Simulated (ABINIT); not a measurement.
BN (R3m), treated twice.

```
B N
1.0
     1.25112    0.72234    3.37293
    -1.25112    0.72234    3.37293
     0.00000   -1.44467    3.37293
B N
1 1
Direct
  0.99967 0.99967 0.99967
  0.33276 0.33276 0.33276
```

The cell and positions are those that the Materials Project relaxed with its own functionals (PBE, PBE+U or r2SCAN), kept fixed. This is not the form that BN usually takes at ambient conditions.

The first (ABINIT, G0W0 on LDA, norm-conserving files, 4×4×4 mesh, 12 bands, screening to 87.1 eV, Godby-Needs plasmon pole) moved the gap on the mesh from 4.68 eV to 6.54 eV.

**Question.** What gap does the second give (ABINIT, self-consistent COHSEX on LDA, norm-conserving files, 4×4×4 mesh, 12 bands, screening to 87.1 eV, static, carried to self-consistency)?

7.83 eV, that is +1.29 eV from the first. The static self-energy lacks the factor Z, and iterating it weakens the screening, so it overshoots.

A denser mesh or path gives a starting gap of 4.08 eV: the GW mesh misses a band edge, so its gaps are not the fundamental one.

The 4×4×4 mesh is coarse for this cell, which bears on the long-range parts of exchange and screening.

Wall times in the study that this comes from, which may hold more runs than are used here (ABINIT, LDA, BN, 2 atoms, cutoff 36 Ha), all on 4 MPI ranks of Arm Neoverse V2, shared host:

| run | k-mesh | bands | screening cutoff | frequencies | runs | wall time |
| --- | --- | --- | --- | --- | --- | --- |
| SCF | 10×10×10 | – | – | – | 1 | 15 s |
| states at fixed density | 4×4×4 | 16 | – | – | 1 | 2.7 s |
| screening | 4×4×4 | 12 | 3.2 Ha | plasmon pole | 1 | 2.1 s |
| G0W0 self-energy | 4×4×4 | 12 | 3.2 Ha | plasmon pole | 1 | 2.1 s |
| self-consistent COHSEX self-energy, one cycle | 4×4×4 | 12 | 3.2 Ha | – | 8 | 10 to 11 s each |
| screening, one cycle | 4×4×4 | 12 | 3.2 Ha | – | 12 | 1.5 to 2.1 s each |

Each time is that of one step. Some steps read the files of earlier runs, which need not all be listed here.

[Paths, hosts, dates, memory and timing lines, banners, echoed tables and standing remarks are left out of the program output.]

[Logs are printed without paths, hosts, clocks, repeated set-up lines and the standing remarks that a program may print on its own settings, such as how far it seeks lower states.]

[Runs of the session that timed out or met a known fault of the program may be left out.]

[Hosts, paths, dates, database ids (printed as entryN), source tags and the programs' standing remarks are cut or masked in the printed files.]

[G0W0 gaps are taken among the corrected bands and points alone; a level outside them can change the order at an edge.]

[Where the unnamed code stands beside ABINIT at settings called matched, ABINIT's density can come from a denser mesh and the files from another edition; pairs whose starting gaps differed by over 0.03 eV were left out, so agreement reads better than it is.]
